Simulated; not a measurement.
# Magnetic state of Fe3Ge from several starts

A self-consistent run ends on one state, which hangs on the start. Several orders of Fe3Ge are therefore started and their energies compared.

Calculated with an electronic-structure code; PBE; plane-wave spin-polarised DFT, collinear, PAW, self-consistent single point; PAW set soft_1.

### Step 1. Set-up

Symmetry: Pm-3m, No. 221, cubic system. The conventional cell has a = 3.661 Å, b = 3.661 Å, c = 3.661 Å, α = 90.00°, β = 90.00°, γ = 90.00°. Nearest to Fe lie 4 Ge at 2.59 Å and 8 Fe at 2.59 Å. Nearest to Ge lie 12 Fe at 2.59 Å. Farther neighbours are not listed.

As a file:

```cif
data_structure
_symmetry_space_group_name_H-M 'P 1'
_symmetry_Int_Tables_number 1
_cell_length_a 3.6605
_cell_length_b 3.6605
_cell_length_c 3.6605
_cell_angle_alpha 90.000
_cell_angle_beta 90.000
_cell_angle_gamma 90.000
_cell_volume 49.05
loop_
_atom_site_label
_atom_site_type_symbol
_atom_site_fract_x
_atom_site_fract_y
_atom_site_fract_z
_atom_site_occupancy
Fe1 Fe 0.00000 0.50000 0.50000 1
Fe2 Fe 0.50000 0.50000 0.00000 1
Fe3 Fe 0.50000 0.00000 0.50000 1
Ge4 Ge 0.00000 0.00000 0.00000 1
```

### Step 2. Run 1 (ferro +++)

The first start has every moment pointing the same way.

input.yaml reads:

```yaml
crystal:
  lattice:
    - [3.66050052, 0.0, 0.0]
    - [0.0, 3.66050052, 0.0]
    - [0.0, 0.0, 3.66050052]
  atoms:
    - { symbol: Fe, position: [0.0, 0.5, 0.5], spin: 2.8 }
    - { symbol: Fe, position: [0.5, 0.5, 0.0], spin: 2.8 }
    - { symbol: Fe, position: [0.5, 0.0, 0.5], spin: 2.8 }
    - { symbol: Ge, position: [0.0, 0.0, 0.0] }
magnetization:
  spin_polarized: true
kpoints:
  mp_grid: { grid: [8, 8, 8] }
hamiltonian:
  xc: pbe
  pseudopotentials: { kind: paw, paw: { folder: soft_1 } }
scf:
  occupations: { method: fermi_dirac, width: 0.05 }
  lower_state_search: "off"
checkpoint:
  write: ground.run
  compress: false
  write_wavefunctions: false
  write_every: 100000
```

Run with:

```console
dft run input.yaml --threads 4 --pin off --max-ram 8192MiB --backend cpu --events-out ev --progress --plain --runs-dir out
```

Numbers of over 12 decimals in the logs are rounded to 6 here.

The program printed:

```text
Engine: dft, aarch64-unknown-linux-gnu
Pseudopotentials: kind: paw
Pseudopotential: Fe, paw, valence charge 16, recommended cutoff 420 eV (normal), soft_1/Fe.paw
Pseudopotential: Ge, paw, valence charge 14, recommended cutoff 420 eV (normal), soft_1/Ge.paw
Functional definition: PBE
  parameter kappa = 0.804
  parameter beta = 0.066725
  exchange = pbe_x(kappa = kappa, mu = beta*pi^2/3)
  correlation = pbe_c(beta = beta)
Crystal: 4 atoms, lattice volume = 49.048 Å³
Basis set: ecut = 420 eV, 949 PW (Γ)
Bands: 43, of which v1, the nominal top of the filled ones, is band 31 counted from 1 (30 counted from 0)
Symmetry: 48 space group operations
Space group: Pm-3m (ITA 221), of the structure as read, at distance tolerance 3.7e-5 Å
Magnetic group: BNS 221.92 (UNI 1594), of the structure as read, at distance tolerance 3.7e-5 Å
k-points: 35 of 512
Non-local potential: Fe, projectors of the file, l = 0: 3, l = 1: 2, l = 2: 3, l = 3: 1
Non-local potential: Ge, projectors of the file, l = 0: 2, l = 1: 2, l = 2: 3, l = 3: 1
PAW form: soft (Blöchl's): semilocal exchange-correlation on the pseudo side does not see the compensation charge
PAW one-centre angular grid: Fe, 590 points (default); XC on 64 Gauss nodes
PAW one-centre angular grid: Ge, 590 points (default); XC on 64 Gauss nodes
Initial density: superposition of atomic densities (chi_scale 0.1, normalization cell)
Starting moments: Σ|m| = 8.4 μB on 3 of 4 sites
Initial wavefunctions: pseudopotential atomic-orbital guess
Functional: x = pbe(κ = 0.804, μ = 0.219515), c = pbe(β = 0.066725)
iter 1 solved again at ethr=1.82e-3 eV; its pass at ethr=3.10e-3 eV (dr2=1.13e0 eV) is discarded
SCF iter   1: F=—  HF=-17736.529998 eV  |F-HF|=—  |Δ(HF+E_count)|=         —  Δρ=4.54e-2 (↑3.82e-2 ↓4.54e-2)  dr2=1.13e0  dr2_m=5.99e-1  M=6.793 μB ∫|m|=7.067 μB  β_m=0.30  ethr=1.82e-3  ⟨swp⟩=1.3  Hψ=13552  notcnv=0
preconditioner: auto → Kerker (q_TF=auto, 2.837 Å⁻¹)  [metal: Δε(μ)=0.004 eV  Ē_g=13.671 eV  σ=0.050 eV  W_gap=0.02  n_scr=18 (ndim 8)  ℏωp=32.7 eV  f_vac=0.000  D(μ)=3.60/eV (n_scr^D=32)]
spin=Collinear: Kerker preconditioning applied to the charge; magnetization (m = ρ↑ − ρ↓) channel mixes plain (no charge-response kernel on spin).
SCF iter   2: F=—  HF=-17736.664535 eV  |F-HF|=—  |Δ(HF+E_count)|=   1.35e-1  Δρ=3.30e-2 (↑3.30e-2 ↓3.17e-2)  dr2=6.34e-1  dr2_m=3.43e-1  M=6.715 μB ∫|m|=7.046 μB  β_m=0.30  ethr=1.82e-3  ⟨swp⟩=2.0  Hψ=3740  notcnv=0
SCF iter   3: F=—  HF=-17736.645870 eV  |F-HF|=—  |Δ(HF+E_count)|=   1.87e-2  Δρ=2.02e-2 (↑2.02e-2 ↓1.99e-2)  dr2=8.07e-2  dr2_m=1.70e-1  M=6.696 μB ∫|m|=7.072 μB  β_m=0.30  ethr=1.02e-3  ⟨swp⟩=2.4  Hψ=4680  notcnv=0  defer=55
SCF iter   4: F=—  HF=-17736.718465 eV  |F-HF|=—  |Δ(HF+E_count)|=   7.26e-2  Δρ=1.49e-2 (↑1.38e-2 ↓1.49e-2)  dr2=5.71e-3  dr2_m=8.97e-2  M=6.665 μB ∫|m|=7.078 μB  β_m=0.30  ethr=1.30e-4  ⟨swp⟩=2.3  Hψ=5201  notcnv=0  defer=190
SCF iter   5: F=—  HF=-17736.760101 eV  |F-HF|=—  |Δ(HF+E_count)|=   4.16e-2  Δρ=1.11e-2 (↑1.07e-2 ↓1.11e-2)  dr2=1.17e-3  dr2_m=5.26e-2  M=6.627 μB ∫|m|=7.068 μB  β_m=0.30  ethr=9.21e-6  ⟨swp⟩=2.1  Hψ=4965  notcnv=0  defer=190
SCF iter   6: F=—  HF=-17736.787848 eV  |F-HF|=—  |Δ(HF+E_count)|=   2.77e-2  Δρ=8.49e-3 (↑8.49e-3 ↓8.05e-3)  dr2=2.16e-4  dr2_m=3.07e-2  M=6.600 μB ∫|m|=7.062 μB  β_m=0.30  ethr=1.89e-6  ⟨swp⟩=2.0  Hψ=5645  notcnv=0  defer=192
SCF iter   7: F=—  HF=-17736.802886 eV  |F-HF|=—  |Δ(HF+E_count)|=   1.50e-2  Δρ=6.38e-3 (↑6.38e-3 ↓6.30e-3)  dr2=9.16e-5  dr2_m=1.80e-2  M=6.578 μB ∫|m|=7.056 μB  β_m=0.30  ethr=3.48e-7  ⟨swp⟩=2.0  Hψ=5079  notcnv=0  defer=192
Mixer restart at iter 7: flushing history
spin-set hold released at iteration 7 (site moments contracting): the magnetisation degrees of freedom join the quasi-Newton model from the next iteration; the mixer history was flushed
SCF iter   8: F=—  HF=-17736.811844 eV  |F-HF|=—  |Δ(HF+E_count)|=   8.96e-3  Δρ=4.86e-3 (↑4.85e-3 ↓4.86e-3)  dr2=8.37e-5  dr2_m=1.05e-2  M=6.562 μB ∫|m|=7.053 μB  β_m=0.65  ethr=1.48e-7  ⟨swp⟩=2.0  Hψ=5095  notcnv=0  defer=192
SCF iter   9: F=—  HF=-17736.823817 eV  |F-HF|=—  |Δ(HF+E_count)|=   1.20e-2  Δρ=4.40e-4 (↑2.25e-4 ↓4.40e-4)  dr2=3.30e-5  dr2_m=3.65e-5  M=6.513 μB ∫|m|=7.040 μB  β_m=0.75  ethr=1.35e-7  ⟨swp⟩=3.1  Hψ=6513  notcnv=0  defer=192
SCF iter  10: F=—  HF=-17736.823879 eV  |F-HF|=—  |Δ(HF+E_count)|=   6.21e-5  Δρ=1.93e-4 (↑1.93e-4 ↓1.43e-4)  dr2=1.14e-5  dr2_m=7.56e-6  M=6.510 μB ∫|m|=7.037 μB  β_m=0.74  ethr=5.32e-8  ⟨swp⟩=2.2  Hψ=4688  notcnv=0  defer=192
SCF iter  11: F=—  HF=-17736.823879 eV  |F-HF|=—  |Δ(HF+E_count)|=   1.88e-7  Δρ=1.27e-4 (↑6.25e-5 ↓1.27e-4)  dr2=1.33e-5  dr2_m=8.52e-7  M=6.508 μB ∫|m|=7.036 μB  β_m=0.65  ethr=1.84e-8  ⟨swp⟩=2.1  Hψ=4992  notcnv=0  defer=192
SCF iter  12: F=—  HF=-17736.823877 eV  |F-HF|=—  |Δ(HF+E_count)|=   1.43e-6  Δρ=6.44e-5 (↑6.44e-5 ↓2.75e-5)  dr2=1.31e-6  dr2_m=5.53e-7  M=6.508 μB ∫|m|=7.035 μB  β_m=0.60  ethr=1.84e-8  ⟨swp⟩=2.5  Hψ=4755  notcnv=0  defer=192
SCF iter  13: F=—  HF=-17736.823877 eV  |F-HF|=—  |Δ(HF+E_count)|=   1.42e-7  Δρ=1.93e-5 (↑1.87e-5 ↓1.93e-5)  dr2=1.02e-7  dr2_m=1.34e-7  M=6.508 μB ∫|m|=7.035 μB  β_m=0.80  ethr=2.12e-9  ⟨swp⟩=2.3  Hψ=4661  notcnv=0  defer=192
SCF iter  14: F=-17736.823877 eV  HF=-17736.823877 eV  |F-HF|=1.80e-8  |Δ(HF+E_count)|=   2.08e-7  Δρ=6.90e-6 (↑6.90e-6 ↓3.04e-6)  dr2=2.26e-8  dr2_m=4.68e-9  M=6.508 μB ∫|m|=7.035 μB  ethr=1.61e-10  ⟨swp⟩=3.0  Hψ=6131  notcnv=0
SCF 1 converged in 14 iterations: F = -17736.823877 eV  dr2 = 2.26e-8
  greatest PAW one-centre occupation: 1.001 electrons in one spin orbital (limit 2), on the Fe atom at site 2 (counted from 0), in its partial waves of l = 1
SCF converged after 14 iterations
Magnetization: 6.5079 μB (34.2540 up, 27.7460 down)
Absolute magnetization: 7.0369 μB (∫|ρ↑−ρ↓|, with the PAW one-centre terms)
Spin contamination: 0.1255 ħ² per cell (⟨S²⟩ above its minimum at these occupations)
Per-site moments (μB) at R_I (Å): [(2.239646, 1.067700), (2.239646, 1.067700), (2.239646, 1.067700), (-0.122417, 1.067700)]
Free energy (F): -17736.823877 eV
Harris-Foulkes:  -17736.823877 eV  (|F-HF|=1.80e-8)
Internal energy: -17736.801356 eV  (E = F + TS)
E sigma→0 (E₀):  -17736.812616 eV
Entropy (-TS):   -0.022522 eV (-5.630 meV/atom)
Fermi energy:    17.755404 eV
--- Per-component energies (eV) ---
  E_band       = -720.511885
  E_kinetic    = 1085.363720
  E_local      = -8202.895440  (includes V_loc(G=0)·N_el)
  E_nonlocal   = 1091.709517
  E_hartree    = 3535.428154
  E_xc         = -403.689488
  E_vxc        = -491.830992  (∫ρ·V_xc dr)
  E_paw        = -6163.164371  (= ΣΔE_a)
  E_vpaw       = -1273.728433  (= ΣTr[D̂ρ^β])
  E_aug_tail   = -0.003088  (compensation charges beyond the density's cutoff)
  E_ewald      = -8679.550360
  E_smearing   = -0.022522  (= −TS)
  E_closure    = 0.000000  (closes the sum)
  Σ components = -17736.823877   (vs F -17736.823877, Δ=0.00e0)
```

Run time: 3.1 s. Hardware: 4 threads of Arm Neoverse V2, shared host; peak memory 0.4 GiB; 12 s of CPU time.

The column dr2 measures how far the density is from self-consistency, as an energy; F and HF (Harris–Foulkes) agree once it is small.

Site moment by atom:

```tsv
atom	site moment (μB)
Fe1	2.24
Fe2	2.24
Fe3	2.24
Ge4	-0.12
```

The run ends ferromagnetic, with moments up to 2.24 μB.

### Step 3. Start 2: antiferro q=(0,1/2,1/2) +−+−+−

Wavevectors q are in fractions of the reciprocal vectors of the first cell as typed.

Now an order with opposed moments, at the same cutoff and smearing.

This order needs a doubled cell of 8 atoms.

input.yaml, the sections that differ from step 2:

```yaml
crystal:
  lattice:
    - [3.66050052, 0.0, 0.0]
    - [0.0, 7.32100104, 0.0]
    - [0.0, 3.66050052, 3.66050052]
  atoms:
    - { symbol: Fe, position: [0.0, 0.0, 0.5], spin: 2.8 }
    - { symbol: Fe, position: [0.0, 0.5, 0.5], spin: -2.8 }
    - { symbol: Fe, position: [0.5, 0.25, 0.0], spin: 2.8 }
    - { symbol: Fe, position: [0.5, 0.75, 0.0], spin: -2.8 }
    - { symbol: Fe, position: [0.5, 0.75, 0.5], spin: 2.8 }
    - { symbol: Fe, position: [0.5, 0.25, 0.5], spin: -2.8 }
    - { symbol: Ge, position: [0.0, 0.0, 0.0] }
    - { symbol: Ge, position: [0.0, 0.5, 0.0] }
kpoints:
  mp_grid: { grid: [8, 4, 8] }
# magnetization, hamiltonian, scf, checkpoint: as in step 2
```

The program printed:

```text
[...]
Crystal: 8 atoms, lattice volume = 98.096 Å³
Basis set: ecut = 420 eV, 1901 PW (Γ)
Bands: 85, of which v1, the nominal top of the filled ones, is band 62 counted from 1 (61 counted from 0)
Symmetry: 4 space group operations
[...]
k-points: 65 of 256 (time reversal used)
[...]
Starting moments: Σ|m| = 16.8 μB on 6 of 8 sites
Starting magnetic order: antiferromagnet; a translation exchanges its spin sublattices: spin-degenerate at every k-point
[...]
SCF iter  19: F=-35472.773173 eV  HF=-35472.773173 eV  |F-HF|=8.59e-10  |Δ(HF+E_count)|=   5.45e-9  Δρ=2.53e-6 (↑2.53e-6 ↓2.53e-6)  dr2=4.15e-9  dr2_m=2.91e-9  M=0.000 μB ∫|m|=13.101 μB  ethr=8.06e-11  ⟨swp⟩=1.3  Hψ=13160  notcnv=0
SCF 1 converged in 19 iterations: F = -35472.773173 eV  dr2 = 4.15e-9
[...]
SCF converged after 19 iterations
Magnetization: 0.0000 μB (62.0000 up, 62.0000 down)
Absolute magnetization: 13.1067 μB (∫|ρ↑−ρ↓|, with the PAW one-centre terms)
[...]
Per-site moments (μB) at R_I (Å): [(2.157471, 1.067700), (-2.157471, 1.067700), (2.065499, 1.067700), (-2.065499, 1.067700), (2.065499, 1.067700), (-2.065499, 1.067700), (-0.00299774, 1.067700), (0.00299774, 1.067700)]
Free energy (F): -35472.773173 eV
[...]
Internal energy: -35472.698939 eV  (E = F + TS)
E sigma→0 (E₀):  -35472.736056 eV
Entropy (-TS):   -0.074233 eV (-9.279 meV/atom)
Fermi energy:    17.513160 eV
[...]
```

Elapsed: 28 s, on 4 threads; peak memory 0.87 GiB.

Site moment by atom:

```tsv
atom	site moment (μB)
Fe1	2.16
Fe2	-2.16
Fe3	2.07
Fe4	-2.07
Fe5	2.07
Fe6	-2.07
Ge7	0.00
Ge8	0.00
```

The run ends antiferromagnetic, with moments up to 2.16 μB, 109 meV an atom above the first run in free energy.

### Step 4. Run 3 (antiferro q=(0,0,1/2) +−+−−+)

A self-consistent run from these starting moments shows which magnetic state they lead to.

The cell is doubled to 8 atoms to hold this order.

This run holds the same structure in another cell (b 7.321 → 3.661 Å, c 5.177 → 7.321 Å, α 45.0 → 90.0°).

input.yaml, the sections that differ from step 3:

```yaml
crystal:
  lattice:
    - [3.66050052, 0.0, 0.0]
    - [0.0, 3.66050052, 0.0]
    - [0.0, 0.0, 7.32100104]
  atoms:
    - { symbol: Fe, position: [0.0, 0.5, 0.25], spin: 2.8 }
    - { symbol: Fe, position: [0.0, 0.5, 0.75], spin: -2.8 }
    - { symbol: Fe, position: [0.5, 0.5, 0.0], spin: 2.8 }
    - { symbol: Fe, position: [0.5, 0.5, 0.5], spin: -2.8 }
    - { symbol: Fe, position: [0.5, 0.0, 0.25], spin: -2.8 }
    - { symbol: Fe, position: [0.5, 0.0, 0.75], spin: 2.8 }
    - { symbol: Ge, position: [0.0, 0.0, 0.0] }
    - { symbol: Ge, position: [0.0, 0.0, 0.5] }
kpoints:
  mp_grid: { grid: [8, 8, 4] }
# magnetization, hamiltonian, scf, checkpoint: as in step 3
```

The program printed:

```text
[...]
Crystal: 8 atoms, lattice volume = 98.096 Å³
Basis set: ecut = 420 eV, 1921 PW (Γ)
Bands: 85, of which v1, the nominal top of the filled ones, is band 62 counted from 1 (61 counted from 0)
Symmetry: 8 space group operations
[...]
k-points: 45 of 256 (time reversal used)
[...]
Starting moments: Σ|m| = 16.8 μB on 6 of 8 sites
[...]
Per-site moments (μB) at R_I (Å): [(1.996294, 1.067700), (-1.996294, 1.067700), (2.087754, 1.067700), (-2.087754, 1.067700), (-1.996294, 1.067700), (1.996294, 1.067700), (-0.017506, 1.067700), (0.017506, 1.067700)]
Free energy (F): -35472.469418 eV
[...]
Internal energy: -35472.384544 eV  (E = F + TS)
E sigma→0 (E₀):  -35472.426981 eV
Entropy (-TS):   -0.084875 eV (-10.609 meV/atom)
Fermi energy:    17.551184 eV
[...]
[key lines of the parts left out:]
SCF converged after 22 iterations
Magnetization: 0.0000 μB (62.0000 up, 62.0000 down)
```

Wall time 20 s (4 threads); peak memory 0.71 GiB.

Site moment by atom:

```tsv
atom	site moment (μB)
Fe1	2.00
Fe2	-2.00
Fe3	2.09
Fe4	-2.09
Fe5	-2.00
Fe6	2.00
Ge7	-0.02
Ge8	0.02
```

The run ends antiferromagnetic, with moments up to 2.09 μB, 147 meV an atom above the first run in free energy.

[end of part 1 of 2]

[Logs and program files are shortened in this print: banners, set-up blocks, solver, clock and traceback lines can be left out without a mark of their own.]

[Logs are printed without paths, hosts, clocks, repeated set-up lines and the standing remarks that a program may print on its own settings, such as how far it seeks lower states.]

[Hosts, paths, dates, database ids (printed as entryN), source tags and the programs' standing remarks are cut or masked in the printed files.]

[Where a cell is said to come from a database of computed structures, the database is the Materials Project.]
